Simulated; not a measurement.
# Charge state −1 of H_O in Al2O3 (R-3c)

One charge state (−1) of a hydrogen on a lattice site in Al2O3 (R-3c), run in a cell of 80 host atoms with 1 O taken out and 1 H put in.

Main program and level: unnamed code; plane-wave PAW DFT, PBEsol; relaxation and single points of a defect supercell at fixed charge in a uniform background.

## Step 1: The starting structure

The cell holds 80 atoms: 32 Al, 47 O and 1 H. Its edges and angles: a = 10.280 Å, b = 10.280 Å, c = 10.280 Å, α = 55.3°, β = 55.3°, γ = 55.3°. It derives from Al2O3 (space group R-3c). Nearest the centre at fractional (0.625, 0.278, 0.472): H49 at 0.00 Å, Al41 at 1.86 Å, Al2 at 1.86 Å, Al54 at 1.97 Å, Al53 at 1.97 Å, O16 at 2.53 Å, O80 at 2.53 Å, O58 at 2.62 Å. The cell carries charge −1.

Screening for the image-charge correction: ε∞ = (3.30, 3.30, 3.26), ε0 = (9.72, 9.72, 11.81), computed on the host (DFPT, PBEsol).

The cell's shortest repeat is 9.5 Å.

## Step 2: Relaxing the atoms, PBEsol

Each atom starts 0.05 Å or so off its site in a random direction: a symmetric start keeps its symmetry, and would miss off-centre moves and Jahn–Teller distortions. Forces are taken at one point at (¼, ¼, ¼). The cell holds 1 electron more than the neutral one, with a uniform background that keeps it neutral on the whole.

File qm1.relax/input.yaml:

```yaml
crystal:
  lattice:
    - [4.77386743, 2.75619364, 8.67653806]
    - [-4.77386743, 2.75619364, 8.67653806]
    - [0.0, -5.51238729, 8.67653806]
  atoms:
    - { symbol: Al, position: [0.32396044, 0.32396044, 0.32396044] }
    - { symbol: Al, position: [0.42603956, 0.42603956, 0.42603956] }
    - { symbol: Al, position: [0.07396044, 0.07396044, 0.07396044] }
    - { symbol: Al, position: [0.17603956, 0.17603956, 0.17603956] }
    - { symbol: O, position: [0.22207012, 0.02792988, 0.375] }
    - { symbol: O, position: [0.47207012, 0.125, 0.27792988] }
    - { symbol: O, position: [0.02792988, 0.375, 0.22207012] }
    - { symbol: O, position: [0.375, 0.22207012, 0.02792988] }
    - { symbol: O, position: [0.125, 0.27792988, 0.47207012] }
    - { symbol: O, position: [0.27792988, 0.47207012, 0.125] }
    - { symbol: Al, position: [0.32396044, 0.32396044, 0.82396044] }
    - { symbol: Al, position: [0.42603956, 0.42603956, 0.92603956] }
    - { symbol: Al, position: [0.07396044, 0.07396044, 0.57396044] }
    - { symbol: Al, position: [0.17603956, 0.17603956, 0.67603956] }
    - { symbol: O, position: [0.22207012, 0.02792988, 0.875] }
    - { symbol: O, position: [0.47207012, 0.125, 0.77792988] }
    - { symbol: O, position: [0.02792988, 0.375, 0.72207012] }
    - { symbol: O, position: [0.375, 0.22207012, 0.52792988] }
    - { symbol: O, position: [0.125, 0.27792988, 0.97207012] }
    - { symbol: O, position: [0.27792988, 0.47207012, 0.625] }
    - { symbol: Al, position: [0.32396044, 0.82396044, 0.32396044] }
    - { symbol: Al, position: [0.42603956, 0.92603956, 0.42603956] }
    - { symbol: Al, position: [0.07396044, 0.57396044, 0.07396044] }
    - { symbol: Al, position: [0.17603956, 0.67603956, 0.17603956] }
    - { symbol: O, position: [0.22207012, 0.52792988, 0.375] }
    - { symbol: O, position: [0.47207012, 0.625, 0.27792988] }
    - { symbol: O, position: [0.02792988, 0.875, 0.22207012] }
    - { symbol: O, position: [0.375, 0.72207012, 0.02792988] }
    - { symbol: O, position: [0.125, 0.77792988, 0.47207012] }
    - { symbol: O, position: [0.27792988, 0.97207012, 0.125] }
    - { symbol: Al, position: [0.32396044, 0.82396044, 0.82396044] }
    - { symbol: Al, position: [0.42603956, 0.92603956, 0.92603956] }
    - { symbol: Al, position: [0.07396044, 0.57396044, 0.57396044] }
    - { symbol: Al, position: [0.17603956, 0.67603956, 0.67603956] }
    - { symbol: O, position: [0.22207012, 0.52792988, 0.875] }
    - { symbol: O, position: [0.47207012, 0.625, 0.77792988] }
    - { symbol: O, position: [0.02792988, 0.875, 0.72207012] }
    - { symbol: O, position: [0.375, 0.72207012, 0.52792988] }
    - { symbol: O, position: [0.125, 0.77792988, 0.97207012] }
    - { symbol: O, position: [0.27792988, 0.97207012, 0.625] }
    - { symbol: Al, position: [0.82396044, 0.32396044, 0.32396044] }
    - { symbol: Al, position: [0.92603956, 0.42603956, 0.42603956] }
    - { symbol: Al, position: [0.57396044, 0.07396044, 0.07396044] }
    - { symbol: Al, position: [0.67603956, 0.17603956, 0.17603956] }
    - { symbol: O, position: [0.72207012, 0.02792988, 0.375] }
    - { symbol: O, position: [0.97207012, 0.125, 0.27792988] }
    - { symbol: O, position: [0.52792988, 0.375, 0.22207012] }
    - { symbol: O, position: [0.875, 0.22207012, 0.02792988] }
    - { symbol: H, position: [0.625, 0.27792988, 0.47207012] }
    - { symbol: O, position: [0.77792988, 0.47207012, 0.125] }
    - { symbol: Al, position: [0.82396044, 0.32396044, 0.82396044] }
    - { symbol: Al, position: [0.92603956, 0.42603956, 0.92603956] }
    - { symbol: Al, position: [0.57396044, 0.07396044, 0.57396044] }
    - { symbol: Al, position: [0.67603956, 0.17603956, 0.67603956] }
    - { symbol: O, position: [0.72207012, 0.02792988, 0.875] }
    - { symbol: O, position: [0.97207012, 0.125, 0.77792988] }
    - { symbol: O, position: [0.52792988, 0.375, 0.72207012] }
    - { symbol: O, position: [0.875, 0.22207012, 0.52792988] }
    - { symbol: O, position: [0.625, 0.27792988, 0.97207012] }
    - { symbol: O, position: [0.77792988, 0.47207012, 0.625] }
    - { symbol: Al, position: [0.82396044, 0.82396044, 0.32396044] }
    - { symbol: Al, position: [0.92603956, 0.92603956, 0.42603956] }
    - { symbol: Al, position: [0.57396044, 0.57396044, 0.07396044] }
    - { symbol: Al, position: [0.67603956, 0.67603956, 0.17603956] }
    - { symbol: O, position: [0.72207012, 0.52792988, 0.375] }
    - { symbol: O, position: [0.97207012, 0.625, 0.27792988] }
    - { symbol: O, position: [0.52792988, 0.875, 0.22207012] }
    - { symbol: O, position: [0.875, 0.72207012, 0.02792988] }
    - { symbol: O, position: [0.625, 0.77792988, 0.47207012] }
    - { symbol: O, position: [0.77792988, 0.97207012, 0.125] }
    - { symbol: Al, position: [0.82396044, 0.82396044, 0.82396044] }
    - { symbol: Al, position: [0.92603956, 0.92603956, 0.92603956] }
    - { symbol: Al, position: [0.57396044, 0.57396044, 0.57396044] }
    - { symbol: Al, position: [0.67603956, 0.67603956, 0.67603956] }
    - { symbol: O, position: [0.72207012, 0.52792988, 0.875] }
    - { symbol: O, position: [0.97207012, 0.625, 0.77792988] }
    - { symbol: O, position: [0.52792988, 0.875, 0.72207012] }
    - { symbol: O, position: [0.875, 0.72207012, 0.52792988] }
    - { symbol: O, position: [0.625, 0.77792988, 0.97207012] }
    - { symbol: O, position: [0.77792988, 0.97207012, 0.625] }
  host:
    repeats: [2, 2, 2]
    atoms:
      - { symbol: Al, position: [0.64792089, 0.64792089, 0.64792089] }
      - { symbol: Al, position: [0.85207911, 0.85207911, 0.85207911] }
      # ... 8 more atoms of the perfect host
total_charge: -1
basis:
  ecutwfc: 420
  xc_grid: 2
hamiltonian:
  xc: pbesol
kpoints:
  mp_grid: { grid: [1, 1, 1], shift: [0.25, 0.25, 0.25] }
scf:
  occupations: { method: fixed }
  max_iter: 60
output:
  forces: true
  charged_corrections:
    epsilon: [3.3, 3.3, 3.26]
    static_epsilon: [9.72, 9.72, 11.81]
    defect_position: [0.625, 0.278073, 0.471927]
relax:
  f_tol: 0.02
  max_steps: 80
  random_displacement: { amplitude: 0.05, seed: 3377 }
checkpoint:
  write: "../qm1.relax.run"
  compress: false
  write_wavefunctions: true
  write_every: 100000
```

Launch:

```console
$ dft run input.yaml --threads 8 --pin off --max-ram 22609MiB --backend cpu --events-out ev --progress --plain --runs-dir out
```

Numbers of over 12 decimals in the logs are rounded to 6 here.

What it wrote:

```text
[... repeated set-up lines and file paths are left out, and long positions are rounded to six places ...]
Engine: dft, aarch64-unknown-linux-gnu
Pseudopotentials: kind: paw
Pseudopotential: Al, paw, valence charge 3, recommended cutoff 420 eV (normal), Al.paw
Pseudopotential: O, paw, valence charge 6, recommended cutoff 420 eV (normal), O.paw
Pseudopotential: H, paw, valence charge 1, recommended cutoff 420 eV (normal), H.paw
Functional definition: PBEsol
  exchange = pbesol_x
  correlation = pbesol_c
Crystal: 80 atoms, lattice volume = 684.980 Å³
Basis set: ecut = 420 eV, 13367 PW (Γ), exchange–correlation on 144×144×144 points (8 copies of the dense FFT grid, shifted against one another)
Bands: 270, of which v1, the nominal top of the filled ones, is band 190 counted from 1 (189 counted from 0)
Symmetry: 1 space group operations
k-points: 1
Non-local potential: Al, projectors of the file, l = 0: 2, l = 1: 2, l = 2: 1
Non-local potential: O, projectors of the file, l = 0: 2, l = 1: 2, l = 2: 1
Non-local potential: H, projectors of the file, l = 0: 2, l = 1: 1
PAW form: soft (Blöchl's): semilocal exchange-correlation on the pseudo side does not see the compensation charge
PAW frozen core: Al, regenerated for the run's functional, and the local potential with it (the file was generated under x = pbe(κ = 0.804, μ = 0.219515), c = pbe(β = 0.066725))
PAW frozen core: O, regenerated for the run's functional, and the local potential with it (the file was generated under x = pbe(κ = 0.804, μ = 0.219515), c = pbe(β = 0.066725))
PAW one-centre angular grid: Al, 110 points (default); XC on 64 Gauss nodes
PAW one-centre angular grid: O, 110 points (default); XC on 64 Gauss nodes
PAW one-centre angular grid: H, 110 points (default); XC on 64 Gauss nodes
Initial density: superposition of atomic densities (neutral atoms scaled as one to the charged cell's electrons: chi_scale 0, normalization atom), corrected by the library's trained network
Initial wavefunctions: pseudopotential atomic-orbital guess
Functional: x = pbesol(κ = 0.804, μ = 0.123457), c = pbesol(β = 0.046)
SCF iter   1: F=—  HF=-43265.432668 eV  |F-HF|=—  |Δ(HF+E_count)|=         —  Δρ=2.75e-2  dr2=8.14e0  ethr=1.77e-3  ⟨swp⟩=4.0  Hψ=864  notcnv=0  defer=78
preconditioner: auto → Resta (q_TF=auto, 2.473 Å⁻¹)  ε∞=3.6  [insulator: Δε(μ)=0.401 eV  Ē_g=17.169 eV  n_scr=174 (ndim 8)  ℏωp=27.7 eV  f_vac=0.000  ε∞_Penn≈3.6]
SCF iter   2: F=—  HF=-43263.758924 eV  |F-HF|=—  |Δ(HF+E_count)|=    1.67e0  Δρ=8.17e-3  dr2=9.99e-1  ethr=1.77e-3  ⟨swp⟩=4.0  Hψ=441  notcnv=0  defer=78
SCF iter   3: F=—  HF=-43263.676063 eV  |F-HF|=—  |Δ(HF+E_count)|=   8.29e-2  Δρ=4.74e-3  dr2=3.64e-1  ethr=2.63e-4  ⟨swp⟩=2.0  Hψ=281  notcnv=0  defer=78
SCF iter   4: F=—  HF=-43263.642505 eV  |F-HF|=—  |Δ(HF+E_count)|=   3.36e-2  Δρ=1.74e-3  dr2=2.92e-2  ethr=9.57e-5  ⟨swp⟩=2.0  Hψ=197  notcnv=0  defer=78
SCF iter   5: F=—  HF=-43263.637818 eV  |F-HF|=—  |Δ(HF+E_count)|=   4.69e-3  Δρ=1.03e-3  dr2=8.40e-3  ethr=7.69e-6  ⟨swp⟩=4.0  Hψ=346  notcnv=0  defer=78
SCF iter   6: F=—  HF=-43263.637158 eV  |F-HF|=—  |Δ(HF+E_count)|=   6.60e-4  Δρ=3.20e-4  dr2=1.60e-3  ethr=2.21e-6  ⟨swp⟩=3.0  Hψ=452  notcnv=0  defer=78
SCF iter   7: F=—  HF=-43263.637071 eV  |F-HF|=—  |Δ(HF+E_count)|=   8.62e-5  Δρ=1.13e-4  dr2=1.68e-4  ethr=4.20e-7  ⟨swp⟩=3.0  Hψ=337  notcnv=0  defer=78
SCF iter   8: F=—  HF=-43263.637052 eV  |F-HF|=—  |Δ(HF+E_count)|=   1.93e-5  Δρ=3.43e-5  dr2=1.79e-5  ethr=4.41e-8  ⟨swp⟩=3.0  Hψ=374  notcnv=0  defer=78
SCF iter   9: F=-43263.637048 eV  HF=-43263.637051 eV  |F-HF|=2.87e-6  |Δ(HF+E_count)|=   9.19e-7  Δρ=2.08e-5  dr2=3.77e-6  ethr=2.63e-9  ⟨swp⟩=4.0  Hψ=648  notcnv=0
SCF 1 converged in 9 iterations: F = -43263.637048 eV  dr2 = 3.77e-6
  greatest PAW one-centre occupation: 0.867 electrons in one spin orbital (limit 2), on the O atom at site 17 (counted from 0), in its partial waves of l = 0
relax step   1: F+E_penalty+E_count = -43263.63704824 eV  Δ(F+E_penalty+E_count) = +0.000e0 eV  max|allowed force component| = 1.836e0 eV/Å  Δτ_max = 0.0000 Å  (9 SCF iters, dr2 threshold 1.00e-5 eV, accepted)
[... the SCF cycles and remarks between the steps are left out from here to the last step ...]
relax step   2: F+E_penalty+E_count = -43264.97009115 eV  Δ(F+E_penalty+E_count) = -1.333e0 eV  max|allowed force component| = 1.015e0 eV/Å  Δτ_max = 0.0832 Å  (6 SCF iters, dr2 threshold 1.00e-4 eV, accepted)
relax step   3: F+E_penalty+E_count = -43265.75156834 eV  Δ(F+E_penalty+E_count) = -7.815e-1 eV  max|allowed force component| = 5.797e-1 eV/Å  Δτ_max = 0.0898 Å  (7 SCF iters, dr2 threshold 6.44e-5 eV, accepted)
relax step   4: F+E_penalty+E_count = -43266.06240577 eV  Δ(F+E_penalty+E_count) = -3.108e-1 eV  max|allowed force component| = 7.938e-1 eV/Å  Δτ_max = 0.1668 Å  (6 SCF iters, dr2 threshold 1.00e-4 eV, accepted)
relax step   5: F+E_penalty+E_count = -43266.39587011 eV  Δ(F+E_penalty+E_count) = -3.335e-1 eV  max|allowed force component| = 6.396e-1 eV/Å  Δτ_max = 0.1952 Å  (6 SCF iters, dr2 threshold 1.00e-4 eV, accepted)
relax step   6: F+E_penalty+E_count = -43266.41689798 eV  Δ(F+E_penalty+E_count) = -2.103e-2 eV  max|allowed force component| = 9.481e-1 eV/Å  Δτ_max = 0.1953 Å  (5 SCF iters, dr2 threshold 1.00e-4 eV, accepted)
relax step   7: F+E_penalty+E_count = -43266.53564716 eV  Δ(F+E_penalty+E_count) = -1.187e-1 eV  max|allowed force component| = 2.965e-1 eV/Å  Δτ_max = 0.0862 Å  (5 SCF iters, dr2 threshold 1.00e-4 eV, accepted)
relax step   8: F+E_penalty+E_count = -43266.55130614 eV  Δ(F+E_penalty+E_count) = -1.566e-2 eV  max|allowed force component| = 1.577e-1 eV/Å  Δτ_max = 0.0239 Å  (4 SCF iters, dr2 threshold 8.60e-6 eV, accepted)
relax step   9: F+E_penalty+E_count = -43266.54742771 eV  Δ(F+E_penalty+E_count) = +3.878e-3 eV  max|allowed force component| = 1.876e-1 eV/Å  Δτ_max = 0.0583 Å  (6 SCF iters, dr2 threshold 2.43e-6 eV, rejected (line search))
relax step  10: F+E_penalty+E_count = -43266.56006956 eV  Δ(F+E_penalty+E_count) = -8.763e-3 eV  max|allowed force component| = 5.153e-2 eV/Å  Δτ_max = 0.0249 Å  (7 SCF iters, accepted)
relax step  11: F+E_penalty+E_count = -43266.56178652 eV  Δ(F+E_penalty+E_count) = -1.717e-3 eV  max|allowed force component| = 5.993e-2 eV/Å  Δτ_max = 0.0179 Å  (6 SCF iters, accepted)
relax step  12: F+E_penalty+E_count = -43266.56207963 eV  Δ(F+E_penalty+E_count) = -2.931e-4 eV  max|allowed force component| = 4.734e-2 eV/Å  Δτ_max = 0.0235 Å  (6 SCF iters, accepted)
relax step  13: F+E_penalty+E_count = -43266.56257511 eV  Δ(F+E_penalty+E_count) = -4.955e-4 eV  max|allowed force component| = 1.217e-2 eV/Å  Δτ_max = 0.0038 Å  (4 SCF iters, dr2 threshold 1.40e-6 eV, accepted)
iter 1 solved again at ethr=1.46e-10 eV; its pass at ethr=3.10e-3 eV (dr2=5.53e-7 eV) is discarded
SCF iter   1: F=—  HF=-43266.562540 eV  |F-HF|=—  |Δ(HF+E_count)|=         —  Δρ=9.69e-6  dr2=5.53e-7  ethr=1.46e-10  ⟨swp⟩=1.0  Hψ=614  notcnv=0  defer=76
SCF iter   2: F=—  HF=-43266.562575 eV  |F-HF|=—  |Δ(HF+E_count)|=   3.56e-5  Δρ=5.20e-6  dr2=1.63e-7  ethr=1.46e-10  ⟨swp⟩=2.0  Hψ=338  notcnv=0  defer=76
SCF iter   3: F=-43266.562575 eV  HF=-43266.562575 eV  |F-HF|=2.58e-8  |Δ(HF+E_count)|=   9.65e-9  Δρ=2.60e-6  dr2=4.10e-8  ethr=2.63e-11  ⟨swp⟩=4.0  Hψ=653  notcnv=0
SCF 14 converged in 3 iterations: F = -43266.562575 eV  dr2 = 4.10e-8
relax step  14: F+E_penalty+E_count = -43266.56257524 eV  Δ(F+E_penalty+E_count) = -1.318e-7 eV  max|allowed force component| = 1.218e-2 eV/Å  Δτ_max = 0.0000 Å  (3 SCF iters, accepted)
NSCF: frozen V_eff on 1 k-points
the band table was solved once a step of the walk had ended and its energy, with any forces and stress, was formed, with the checks that follow a solve (1410 applications of the Hamiltonian). They found nothing against the state; [...]
SCF converged after 3 iterations
Free energy (F): -43266.562575 eV
Harris-Foulkes:  -43266.562575 eV  (|F-HF|=2.58e-8)
Internal energy: -43266.562575 eV  (E = F + TS)
E sigma→0 (E₀):  -43266.562575 eV
Fermi energy:    12.578643 eV
--- Per-component energies (eV) ---
  E_band       = 445.459720
  E_kinetic    = 9286.713229
  E_local      = -15893.567133  (includes V_loc(G=0)·N_el)
  E_nonlocal   = 2573.507445
  E_hartree    = 5892.189810
  E_xc         = -4793.879214
  E_vxc        = -5473.135805  (∫ρ·V_xc dr)
  E_paw        = -21745.458459  (= ΣΔE_a)
  E_vpaw       = -1832.557265  (= ΣTr[D̂ρ^β])
  E_aug_tail   = 0.117401  (compensation charges beyond the density's cutoff)
  E_ewald      = -18588.456634
  E_core_change = 2.270981  (= ΣΔE_core)
  E_smearing   = -0.000000  (= −TS)
  E_closure    = 0.000000  (closes the sum)
  E_deformation_potential = -18.481371  (in the stress; not in F)
  Σ components = -43266.562575   (vs F -43266.562575, Δ=0.00e0)
--- Forces (eV/Å), atoms counted from 1 ---
  atom   1  Al     0.00430535    -0.00532289     0.00754073
  atom   2  Al    -0.00299982    -0.00269141     0.00161680
  [... 13 atoms left out ...]
  atom  16  O     -0.00760134     0.00053182    -0.00185534
  [... 1 atom left out ...]
  atom  18  O      0.01205659     0.01047340     0.00646028
  [... 22 atoms left out ...]
  atom  41  Al    -0.00110850     0.01217587     0.00306839
  [... 7 atoms left out ...]
  atom  49  H      0.00175675    -0.00663076    -0.00041182
  [... 3 atoms left out ...]
  atom  53  Al    -0.00780659    -0.00825182     0.00226516
  atom  54  Al    -0.00274514     0.00820754    -0.00431960
  [... 3 atoms left out ...]
  atom  58  O      0.01124913     0.00037308     0.00308655
  [... 6 atoms left out ...]
  atom  65  O      0.00250621    -0.00575403    -0.00634654
  [... 14 atoms left out ...]
  atom  80  O     -0.00388539     0.00788171    -0.00401689
  max |Σ_I F_I| component: 5.87e-5 eV/Å
--- Charged-cell corrections in eV (Makov–Payne, q = -1.000 e, ε = [9.720, 9.720, 11.810]) ---
  F (periodic)     = -43266.562575  (uncorrected; the corrections below are reported, never added to it)
  E_corr1          = +0.227441  (monopole, q²α_M/2ε̄L, of the cell on which ε is isotropic)
  F Makov-Payne    = -43266.335134  (F + E_corr1; no measured alignment; for a localised charge, not one spread in a band: unchecked)
  no potential alignment in this run, which stands beside a crystal: run the host's input off dft write-host-input, and read the two finished runs by dft place-levels (neither reads a slab, a wire or a sheet, whose cell leaves a vacuum)
--- Band table (eV) ---
  k-point 0: bands = ["-11.6429", "-11.1188", "-10.7009", "-10.6936", [... 262 left out ...] "20.3925", "20.4629", "20.5133", "20.5504"]
--- Relaxed structure (14 steps of the walk, 13 accepted, 0 SCFs on fresh bases) ---
  F+E_penalty+E_count = -43266.56257524 eV   max|allowed force component| = 1.218e-2 eV/Å
  atoms:
    - { symbol: Al, position: [0.320816, 0.321748, 0.326602] }
    - { symbol: Al, position: [0.428147, 0.414810, 0.434938] }
    [... 13 atoms left out ...]
    - { symbol: O, position: [0.471569, 0.123976, 0.782189] }
    [... 1 atom left out ...]
    - { symbol: O, position: [0.354951, 0.206748, 0.531282] }
    [... 22 atoms left out ...]
    - { symbol: Al, position: [0.840902, 0.324909, 0.319095] }
    [... 7 atoms left out ...]
    - { symbol: H, position: [0.684191, 0.279561, 0.470100] }
    [... 3 atoms left out ...]
    - { symbol: Al, position: [0.553186, 0.095561, 0.567472] }
    - { symbol: Al, position: [0.687217, 0.177433, 0.667192] }
    [... 3 atoms left out ...]
    - { symbol: O, position: [0.887228, 0.221311, 0.534181] }
    [... 6 atoms left out ...]
    - { symbol: O, position: [0.726736, 0.531978, 0.372910] }
    [... 14 atoms left out ...]
    - { symbol: O, position: [0.776203, 0.979360, 0.621989] }
```

It took 75 s on 8 threads of Arm Neoverse V2, shared host; peak memory 1.4 GiB.

The steps of the relaxation:

```csv
step,energy less that of the first step (eV),largest force component (eV/Å)
1,0.0000,1.8360
2,-1.3330,1.0153
3,-2.1145,0.5797
4,-2.4254,0.7938
5,-2.7588,0.6396
6,-2.7799,0.9481
7,-2.8986,0.2965
8,-2.9143,0.1577
9,-2.9104,0.1876
10,-2.9230,0.0515
11,-2.9247,0.0599
12,-2.9250,0.0473
13,-2.9255,0.0122
14,-2.9255,0.0122
```

Relaxation step 9 was tried and not accepted.

The atoms that moved most (Å, from the sites as typed, ahead of the random displacement, the mean shift of all atoms taken out):

```
atom      dx      dy      dz  length
 H49   0.279   0.180   0.510   0.608
 O18  -0.019  -0.115  -0.278   0.302
Al53  -0.198   0.039  -0.050   0.208
 O58   0.066  -0.002   0.153   0.167
Al41   0.080   0.077   0.113   0.158
 O47  -0.028   0.041  -0.104   0.116
Al14  -0.053  -0.074  -0.054   0.106
Al54   0.051   0.085   0.032   0.104
```

The largest force component ends at 0.0122 eV/Å, within the tolerance of 0.02 eV/Å. The energy fell by 2.93 eV, counted from the randomly displaced start.

Neighbours of H49 at the end:

| atom | distance (Å) |
| --- | --- |
| Al41 | 1.552 |
| Al54 | 1.680 |
| O58 | 2.201 |
| Al2 | 2.311 |
| Al53 | 2.367 |
| O80 | 2.395 |
| O65 | 2.402 |
| O57 | 2.529 |

(Part 1 of 2 ends here.)

[Logs are printed without paths, hosts, clocks, repeated set-up lines and the standing remarks that a program may print on its own settings, such as how far it seeks lower states.]

[Hosts, paths, dates, database ids (printed as entryN), source tags and the programs' standing remarks are cut or masked in the printed files.]

[A defect's name tells the site on which it was built; relaxed atoms can leave that site.]

[For some hosts the program warned that the k-mesh of the response run may be too coarse for force constants and the static dielectric constant; such warnings are not shown here.]
